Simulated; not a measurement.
# Carriers in ZnO (2H polytype, cell built by hand)

How do electrons and holes move in ZnO (2H polytype, cell built by hand)? Find the band edges, their curvature and the transport coefficients against doping.

Program: an electronic-structure code. Level of theory: DFT r2SCAN, scalar-relativistic, plane waves, PAW; PAW set soft_1. Results are calculated unless marked as measured.

**Measured values to reproduce.**

For ZnO, wurtzite (polycrystalline, from oxalate precursor, 298 K), “Local structures of polar wurtzites Zn1-xMgxO studied by Raman and 67Zn/25Mg NMR spectroscopies and by total neutron scattering” (2008, arxiv:0808.0492) gives, by time-of-flight neutron powder diffraction: lattice constant a (a, Rietveld) 3.24945 ± 1e-05 Å; lattice constant c (c, Rietveld) 5.20574 ± 3e-05 Å.

“Electronic structure of alkaline earth and post-transition metal oxides” (2009, arxiv:0908.1581) quotes from earlier work for ZnO, wurtzite (bulk crystal): band gap (literature experimental gap) 3.37 eV [Literature value based on experiment; another listed experimental value is 3.3 eV].

## 1. The structure

The structure is hexagonal, space group P6_3mc (No. 186). Conventional cell: a = 3.250 Å, b = 3.250 Å, c = 5.307 Å, α = 90.00°, β = 90.00°, γ = 120.00°. Zn has 4 O at 1.99 Å nearest. Nearest to O lie 4 Zn at 1.99 Å. Farther neighbours and most contacts between anions are not listed.

## 2. A first look on a coarse mesh

A coarse mesh with broad smearing shows cheaply whether there is a gap and how far the cell is from rest. The later settings follow from it.

File input.yaml:

```yaml
crystal:
  lattice:
    - [3.25, 0.0, 0.0]
    - [-1.625, 2.814583, 0.0]
    - [0.0, 0.0, 5.307228]
  atoms:
    - { symbol: Zn, position: [0.333333, 0.666667, 0.0] }
    - { symbol: Zn, position: [0.666667, 0.333333, 0.5] }
    - { symbol: O, position: [0.333333, 0.666667, 0.375] }
    - { symbol: O, position: [0.666667, 0.333333, 0.875] }
kpoints:
  mp_grid: { grid: [6, 6, 4] }
hamiltonian:
  xc: r2scan
  pseudopotentials: { kind: paw, paw: { folder: soft_1 } }
scf:
  occupations: { method: gaussian, width: 0.1 }
output:
  forces: true
  stress: true
  eigenvalues: true
basis:
  ecutwfc: 600.0
```

Run with:

```bash
$ dft run input.yaml --threads 4 --pin off --max-ram 9216MiB --backend cpu --events-out ev --progress --plain --runs-dir out
```

Numbers of over 12 decimals in the logs are rounded to 6 here.

Output:

```text
Warning: the atoms were moved onto the symmetric positions of the space group found under crystal.symmetry.tolerance 1.0e-5 (fractional; no operation is sought that the atoms, as they stand in a round, miss by more than twice it, and no atom is moved by as much as it), and the run uses the moved positions. Before a round's move an operation carried an atom to 3.25e-6 Å from where it should land, the largest such dist [...]
Engine: dft, x86_64-unknown-linux-gnu
Pseudopotentials: kind: paw
Pseudopotential: Zn, paw, valence charge 12, recommended cutoff 500 eV (meta_gga), soft_1/Zn.paw
Pseudopotential: O, paw, valence charge 6, recommended cutoff 500 eV (meta_gga), soft_1/O.paw
Functional definition: r2SCAN
  parameter k0 = 0.174
  parameter k1 = 0.065
  parameter a1 = 4.9479
  exchange = r2scan_x(k0 = k0, k1 = k1, a1 = a1)
  correlation = r2scan_c
Crystal: 4 atoms, lattice volume = 48.547 Å³
Basis set: ecut = 600 eV, 1653 PW (Γ), exchange–correlation on 108×108×180 points (64 copies of the dense FFT grid, shifted against one another)
Bands: 22, of which v1, the nominal top of the filled ones, is band 18 counted from 1 (17 counted from 0)
Symmetry: 12 space group operations
Space group: P63mc (ITA 186), of the structure as read, at distance tolerance 3.6e-5 Å
k-points: 21 of 144 (time reversal used)
Non-local potential: Zn, projectors of the file, l = 0: 2, l = 1: 2, l = 2: 3, l = 3: 1
Non-local potential: O, projectors of the file, l = 0: 2, l = 1: 2, l = 2: 1
PAW form: soft (Blöchl's): semilocal exchange-correlation on the pseudo side does not see the compensation charge
PAW frozen core: Zn, regenerated for the run's functional (the file was generated under x = pbe(κ = 0.804, μ = 0.219515), c = pbe(β = 0.066725))
PAW frozen core: O, regenerated for the run's functional (the file was generated under x = pbe(κ = 0.804, μ = 0.219515), c = pbe(β = 0.066725))
PAW one-centre angular grid: Zn, 590 points (default); XC on 160 Gauss nodes
PAW one-centre angular grid: O, 302 points (default); XC on 160 Gauss nodes
Initial density: superposition of atomic densities (chi_scale 0.1, normalization cell, long waves kept (reshape's long-wave potential 0.00 eV rms))
Initial wavefunctions: pseudopotential atomic-orbital guess
Functional: x = r2scan, c = r2scan; τ floored in thin density (d = 2e-4 eV/Å³)
SCF iter   1: F=—  HF=-7790.861307 eV  |F-HF|=—  |Δ(HF+E_count)|=         —  Δρ=1.24e-1  dr2=3.86e0  dr2_τ=7.73e-2  ethr=3.10e-3  ⟨swp⟩=5.5  Hψ=2314  notcnv=0
preconditioner: auto → Resta (q_TF=auto, 2.596 Å⁻¹)  ε∞=5.7  [insulator: Δε(μ)=1.559 eV  Ē_g=14.694 eV  σ=0.100 eV  W_gap=1.00  n_scr=22 (ndim 8)  ℏωp=32.0 eV  f_vac=0.000  D(μ)=0.00/eV (n_scr^D=0)  ε∞_Penn≈5.7]
SCF iter   2: F=—  HF=-7789.892315 eV  |F-HF|=—  |Δ(HF+E_count)|=   9.69e-1  Δρ=3.04e-2  dr2=3.69e-1  dr2_τ=1.68e-2  ethr=3.10e-3  ⟨swp⟩=3.0  Hψ=1130  notcnv=0
SCF iter   3: F=—  HF=-7789.841277 eV  |F-HF|=—  |Δ(HF+E_count)|=   5.10e-2  Δρ=2.13e-2  dr2=1.72e-1  dr2_τ=3.96e-3  ethr=1.02e-3  ⟨swp⟩=2.0  Hψ=1050  notcnv=0
SCF iter   4: F=—  HF=-7789.842497 eV  |F-HF|=—  |Δ(HF+E_count)|=   1.22e-3  Δρ=8.34e-3  dr2=1.61e-2  dr2_τ=6.52e-4  ethr=4.78e-4  ⟨swp⟩=2.0  Hψ=882  notcnv=0
SCF iter   5: F=—  HF=-7789.855616 eV  |F-HF|=—  |Δ(HF+E_count)|=   1.31e-2  Δρ=3.22e-3  dr2=4.71e-3  dr2_τ=2.19e-4  ethr=4.47e-5  ⟨swp⟩=2.0  Hψ=1048  notcnv=0
SCF iter   6: F=—  HF=-7789.854386 eV  |F-HF|=—  |Δ(HF+E_count)|=   1.23e-3  Δρ=1.48e-3  dr2=5.31e-4  dr2_τ=9.23e-6  ethr=1.31e-5  ⟨swp⟩=2.6  Hψ=835  notcnv=0
SCF iter   7: F=—  HF=-7789.854560 eV  |F-HF|=—  |Δ(HF+E_count)|=   1.74e-4  Δρ=4.04e-4  dr2=4.91e-5  dr2_τ=1.81e-6  ethr=1.47e-6  ⟨swp⟩=2.0  Hψ=798  notcnv=0
SCF iter   8: F=—  HF=-7789.854559 eV  |F-HF|=—  |Δ(HF+E_count)|=   7.11e-7  Δρ=6.30e-5  dr2=1.48e-6  dr2_τ=2.03e-8  ethr=1.36e-7  ⟨swp⟩=2.0  Hψ=792  notcnv=0
SCF iter   9: F=-7789.854560 eV  HF=-7789.854560 eV  |F-HF|=7.24e-10  |Δ(HF+E_count)|=   2.18e-7  Δρ=8.98e-6  dr2=2.66e-8  dr2_τ=1.44e-9  ethr=2.78e-10  ⟨swp⟩=3.6  Hψ=2267  notcnv=0
SCF 1 converged in 9 iterations: F = -7789.854560 eV  dr2 = 2.66e-8
  greatest PAW one-centre occupation: 0.987 electrons in one spin orbital (limit 2), on the Zn atom at site 0 (counted from 0), in its partial waves of l = 2
SCF converged after 9 iterations
Free energy (F): -7789.854560 eV
Harris-Foulkes:  -7789.854560 eV  (|F-HF|=7.24e-10)
Internal energy: -7789.854560 eV  (E = F + TS)
E sigma→0 (E₀):  -7789.854560 eV
Fermi energy:    7.106461 eV
--- Per-component energies (eV) ---
  E_band       = 36.347306
  E_kinetic    = 628.166704
  E_local      = -4486.779912  (includes V_loc(G=0)·N_el)
  E_nonlocal   = 1767.764209
  E_hartree    = 1691.988654
  E_xc         = -279.668497
  E_vxc        = -303.954847  (∫ρ·V_xc dr)
  E_paw        = -4167.150036  (= ΣΔE_a)
  E_vpaw       = -970.771221  (= ΣTr[D̂ρ^β])
  E_aug_tail   = 0.000430  (compensation charges beyond the density's cutoff)
  E_vtau       = 17.941036  (kinetic-family band-sum trace: ∫τ·v_τ [+ j·A + Jᵃ·Aᵃ] dr)
  E_ewald      = -2943.746996
  E_core_change = -0.429116  (= ΣΔE_core)
  E_smearing   = -0.000000  (= −TS)
  E_closure    = -0.000000  (closes the sum)
  Σ components = -7789.854560   (vs F -7789.854560, Δ=0.00e0)
--- Forces (eV/Å), atoms counted from 1 ---
  atom   1  Zn     0.00000000    -0.00000000    -0.04527033
  atom   2  Zn     0.00000000     0.00000000    -0.04527033
  atom   3  O      0.00000000     0.00000000     0.04524016
  atom   4  O      0.00000000    -0.00000000     0.04524016
  max |Σ_I F_I| component: 6.04e-5 eV/Å
--- Stress (GPa, compression-positive) ---
       -3.531707       0.000000      -0.000000
        0.000000      -3.531707       0.000000
       -0.000000       0.000000      -4.577645
  P = ⅓ Tr σ = -3.8804 GPa (-38.804 kbar)
--- Band table (eV; the first three rows and the last of 21) ---
  k-point 0: bands = [... 14 lower, 5.7262, 6.4268, 6.5152, 6.5152, 7.6919, 12.3524, 15.1339, 20.2716]
  k-point 1: bands = [... 14 lower, 5.8441, 5.8441, 6.4022, 6.4022, 8.7759, 11.7354, 15.6998, 19.3671]
  k-point 2: bands = [... 14 lower, 6.1256, 6.1256, 6.1256, 6.1256, 10.3617, 10.3617, 17.1681, 17.1681]
  k-point 20: bands = [... 14 lower, 3.8925, 3.8925, 5.2237, 5.2237, 14.9513, 14.9513, 15.0529, 15.0529]
```

Wall time 5.3 s (4 threads of Intel Xeon at 2.50GHz (Skylake/Cascade Lake), shared host); peak memory 0.47 GiB; 16 s of CPU time.

Reading the cycles: dr2 is the Hartree energy of the density residual (eV), the measure of convergence; HF is the Harris–Foulkes estimate of the energy, which meets the free energy F at convergence.

A gap read on the k-mesh alone can miss the band edges.

Numbers from this step:

```
free energy                         : -7789.8546 eV
pressure                            : -3.880 GPa
energy per atom                     : -1947.4636 eV
volume per atom                     : 12.14 Å³/atom
VBM k                               : 0, 0, 0
CBM k                               : 0, 0, 0
gap on the ground-state mesh        : 1.177 eV
direct gap on the ground-state mesh : 1.177 eV
```

The cell starts stretched (-3.9 GPa), and the mesh shows a gap of 1.18 eV.

## 3. Relaxation

Gaps and masses hang on the geometry, which is therefore relaxed at this level first.

input.yaml, the sections that differ from step 2:

```yaml
kpoints:
  mp_grid: { grid: [9, 9, 4] }
scf:
  occupations: { method: gaussian, width: 0.02 }
relax:
  adjacent_minimum: "off"
  f_tol: 0.005
  max_steps: 80
  cell: { stress_tol: 0.05 }
# crystal, hamiltonian, output, basis: as in step 2
```

Output:

```text
[...]
Crystal: 4 atoms, lattice volume = 48.547 Å³
Basis set: ecut = 600 eV, 1653 PW (Γ), exchange–correlation on 108×108×180 points (64 copies of the dense FFT grid, shifted against one another)
Bands: 22, of which v1, the nominal top of the filled ones, is band 18 counted from 1 (17 counted from 0)
Symmetry: 12 space group operations
[...]
k-points: 36 of 324 (time reversal used)
[...]
SCF iter   1: F=—  HF=-7790.862573 eV  |F-HF|=—  |Δ(HF+E_count)|=         —  Δρ=1.24e-1  dr2=3.86e0  dr2_τ=7.73e-2  ethr=3.10e-3  ⟨swp⟩=6.1  Hψ=4056  notcnv=0
[...]
SCF iter   9: F=-7789.855884 eV  HF=-7789.855884 eV  |F-HF|=3.97e-10  |Δ(HF+E_count)|=   2.17e-7  Δρ=9.10e-6  dr2=2.70e-8  dr2_τ=1.44e-9  ethr=2.78e-10  ⟨swp⟩=3.3  Hψ=3638  notcnv=0
SCF 1 converged in 9 iterations: F = -7789.855884 eV  dr2 = 2.70e-8
[...]
relax step   1: F+E_penalty+E_count = -7789.85588432 eV  Δ(F+E_penalty+E_count) = +0.000e0 eV  max|allowed force component| = 4.557e-2 eV/Å  Δτ_max = 0.0000 Å  P = -3.879 GPa  Ω = 48.547 Å³  (9 SCF iters, dr2 threshold 1.00e-7 eV, accepted)
Crystal: 4 atoms, lattice volume = 47.837 Å³
Basis set: ecut = 600 eV, 1629 PW (Γ), exchange–correlation on 108×108×180 points (64 copies of the dense FFT grid, shifted against one another)
[...]
iter 1 solved again at ethr=3.04e-6 eV; its pass at ethr=3.10e-3 eV (dr2=1.10e-3 eV) is discarded
[...]
SCF iter   6: F=-7789.870445 eV  HF=-7789.870445 eV  |F-HF|=3.68e-7  |Δ(HF+E_count)|=   1.97e-7  Δρ=2.98e-5  dr2=2.38e-7  dr2_τ=2.49e-8  ethr=1.11e-9  ⟨swp⟩=3.0  Hψ=3585  notcnv=0
SCF 2 converged in 6 iterations: F = -7789.870445 eV  dr2 = 2.38e-7
relax step   2: F+E_penalty+E_count = -7789.87044485 eV  Δ(F+E_penalty+E_count) = -1.456e-2 eV  max|allowed force component| = 4.728e-2 eV/Å  Δτ_max = 0.0038 Å  P = -1.849 GPa  Ω = 47.837 Å³  energy of the carried Pulay correction = +3.348e-4 eV  (6 SCF iters, dr2 threshold 4.00e-7 eV, accepted)
Crystal: 4 atoms, lattice volume = 47.194 Å³
Basis set: ecut = 600 eV, 1557 PW (Γ), exchange–correlation on 108×108×180 points (64 copies of the dense FFT grid, shifted against one another)
[...]
SCF iter   7: F=-7789.874969 eV  HF=-7789.874969 eV  |F-HF|=3.22e-9  |Δ(HF+E_count)|=   3.61e-7  Δρ=5.97e-6  dr2=2.03e-8  dr2_τ=1.03e-9  ethr=1.11e-9  ⟨swp⟩=5.8  Hψ=3658  notcnv=0
SCF 3 converged in 7 iterations: F = -7789.874969 eV  dr2 = 2.03e-8
relax step   3: F+E_penalty+E_count = -7789.87496897 eV  Δ(F+E_penalty+E_count) = -4.524e-3 eV  max|allowed force component| = 3.369e-2 eV/Å  Δτ_max = 0.0046 Å  P = +0.127 GPa  Ω = 47.194 Å³  energy of the carried Pulay correction = +6.421e-4 eV  (7 SCF iters, dr2 threshold 4.00e-7 eV, accepted)
[...]
relax step   4: F+E_penalty+E_count = -7789.87516399 eV  Δ(F+E_penalty+E_count) = -1.950e-4 eV  max|allowed force component| = 7.116e-3 eV/Å  Δτ_max = 0.0026 Å  P = +0.055 GPa  Ω = 47.217 Å³  energy of the carried Pulay correction = +6.313e-4 eV  (5 SCF iters, dr2 threshold 1.94e-7 eV, accepted)
[...]
relax step   5: F+E_penalty+E_count = -7789.87518397 eV  Δ(F+E_penalty+E_count) = -1.998e-5 eV  max|allowed force component| = 2.010e-4 eV/Å  Δτ_max = 0.0014 Å  P = +0.001 GPa  Ω = 47.233 Å³  energy of the carried Pulay correction = +6.231e-4 eV  (6 SCF iters, dr2 threshold 1.18e-8 eV, accepted)
[...]
SCF iter   5: F=-7789.874600 eV  HF=-7789.874600 eV  |F-HF|=1.18e-11  |Δ(HF+E_count)|=  1.23e-10  Δρ=2.57e-7  dr2=2.36e-11  dr2_τ=1.08e-12  ethr=1.00e-12  ⟨swp⟩=3.8  Hψ=3693  notcnv=0
SCF 6 converged in 5 iterations: F = -7789.874600 eV  dr2 = 2.36e-11
relax step   6: F+E_penalty+E_count = -7789.87460046 eV  Δ(F+E_penalty+E_count) = +5.835e-4 eV  max|allowed force component| = 3.376e-4 eV/Å  Δτ_max = 0.0000 Å  P = -0.004 GPa  Ω = 47.233 Å³  stress off target by 1.16e-2 GPa  SCF on the basis re-selected at this cell (its energy is not comparable with the rows above)  (5 SCF iters)
basis re-selected at this cell: Δ(F+E_penalty+E_count) = +5.835e-4 eV, ΔP = -0.004 GPa vs the last step (what re-selecting the basis moved, of the pressure what is left beyond the Pulay correction that the steps carried, after the strain that the cell walked since its last selection, with what the two solves' SCF thresholds leave and, on support functions, any second-order correction that the steps lacked; it is no m [...]
SCF converged after 5 iterations
Free energy (F): -7789.874600 eV
[...]
Internal energy: -7789.874600 eV  (E = F + TS)
E sigma→0 (E₀):  -7789.874600 eV
Fermi energy:    7.535440 eV
[...]
--- Forces (eV/Å), atoms counted from 1 ---
  atom   1  Zn     0.00000000     0.00000000    -0.00033982
  atom   2  Zn    -0.00000000    -0.00000000    -0.00033982
  atom   3  O      0.00000000    -0.00000000     0.00033531
  atom   4  O      0.00000000     0.00000000     0.00033531
  max |Σ_I F_I| component: 9.02e-6 eV/Å
--- Stress (GPa, compression-positive) ---
        0.000394       0.000000      -0.000000
        0.000000       0.000394      -0.000000
       -0.000000      -0.000000      -0.011560
  P = ⅓ Tr σ = -0.0036 GPa (-0.036 kbar)
--- Band table (eV; the first three rows and the last of 36) ---
  k-point 0: bands = [... 14 lower, 6.1032, 6.8212, 6.9181, 6.9181, 8.1526, 12.8018, 15.7468, 20.6914]
  k-point 1: bands = [... 14 lower, 6.2250, 6.2250, 6.8016, 6.8016, 9.2432, 12.2176, 16.2786, 20.0558]
  k-point 2: bands = [... 14 lower, 6.5159, 6.5159, 6.5159, 6.5159, 10.8536, 10.8536, 17.7563, 17.7563]
  k-point 35: bands = [... 14 lower, 4.1771, 4.1771, 5.6279, 5.6279, 15.4504, 15.4504, 15.6463, 15.6463]
--- Relaxed structure (5 steps of the walk, 5 accepted, 1 SCFs on fresh bases) ---
  F+E_penalty+E_count = -7789.87460046 eV   max|allowed force component| = 3.376e-4 eV/Å   (the final SCF, on the basis selected at the relaxed cell)
  cell:  # Å, volume = 47.2334 Å³
    - [3.235012, 5.546828112327324e-19, 0]
    - [-1.617506, 2.801602, 0]
    - [0, 0, 5.211553]
  atoms:
    - { symbol: Zn, position: [0.333333, 0.666667, -0.00231347] }
    - { symbol: Zn, position: [0.666667, 0.333333, 0.497687] }
    - { symbol: O, position: [0.333333, 0.666667, 0.377313] }
    - { symbol: O, position: [0.666667, 0.333333, 0.877313] }
```

Run time: 39 s. Hardware: 4 threads; peak memory 0.51 GiB; 2.3 min of CPU time.

Relaxation path:

| step | energy less that of the first step (eV) | largest force component (eV/Å) | pressure (GPa) | volume (Å³) |
| --- | --- | --- | --- | --- |
| 1 | 0.0000 | 0.0456 | -3.88 | 48.55 |
| 2 | -0.0146 | 0.0473 | -1.85 | 47.84 |
| 3 | -0.0191 | 0.0337 | 0.13 | 47.19 |
| 4 | -0.0193 | 0.0071 | 0.06 | 47.22 |
| 5 | -0.0193 | 0.0002 | 0.00 | 47.23 |
| 6* | -0.0187 | 0.0003 | 0.00 | 47.23 |

Relaxation steps marked * repeat the geometry before them on a plane-wave basis chosen anew for their cell, so energy and pressure can jump there.

Forces are held to the 12 operations that the run works with; a distortion that breaks them can't arise in this run.

| conventional cell, symmetrised | before | after | change |
| --- | --- | --- | --- |
| a (Å) | 3.250 | 3.235 | -0.5 % |
| b (Å) | 3.250 | 3.235 | -0.5 % |
| c (Å) | 5.307 | 5.212 | -1.8 % |
| volume (Å³/atom) | 12.14 | 11.81 | -2.7 % |

The atoms that moved most (Å, as changes of fractional coordinates times the final cell):

| atom | dx | dy | dz | length |
| --- | --- | --- | --- | --- |
| Zn1 | 0.000 | 0.000 | -0.012 | 0.012 |
| O3 | 0.000 | 0.000 | 0.012 | 0.012 |
| O4 | 0.000 | 0.000 | 0.012 | 0.012 |
| Zn2 | 0.000 | 0.000 | -0.012 | 0.012 |

Final coordinates:

```xyz
4
Lattice="3.2350 0.0000 0.0000 -1.6175 2.8016 0.0000 0.0000 0.0000 5.2116" Properties=species:S:1:pos:R:3 pbc="T T T"
Zn    0.0000    1.8677   -0.0121
Zn    1.6175    0.9339    2.5937
O     0.0000    1.8677    1.9664
O     1.6175    0.9339    4.5722
```

Numbers from this step:

```yaml
free_energy: -7789.8746 eV
pressure: -0.003591 GPa
energy_per_atom: -1947.4687 eV
volume_per_atom: 11.81 Å³/atom
gap_on_the_ground_state_mesh: 1.234 eV
direct_gap_on_the_ground_state_mesh: 1.234 eV
```

The relaxation ends with a largest force component of 3.4e-4 eV/Å and a pressure of 0.00 GPa.

(Part 1 of 3 ends here.)

[Launcher and loader lines and one remark on files are left out of these logs.]

[Logs are printed without paths, hosts, clocks, repeated set-up lines and the standing remarks that a program may print on its own settings, such as how far it seeks lower states.]

[Hosts, paths, dates, database ids (printed as entryN), source tags and the programs' standing remarks are cut or masked in the printed files.]
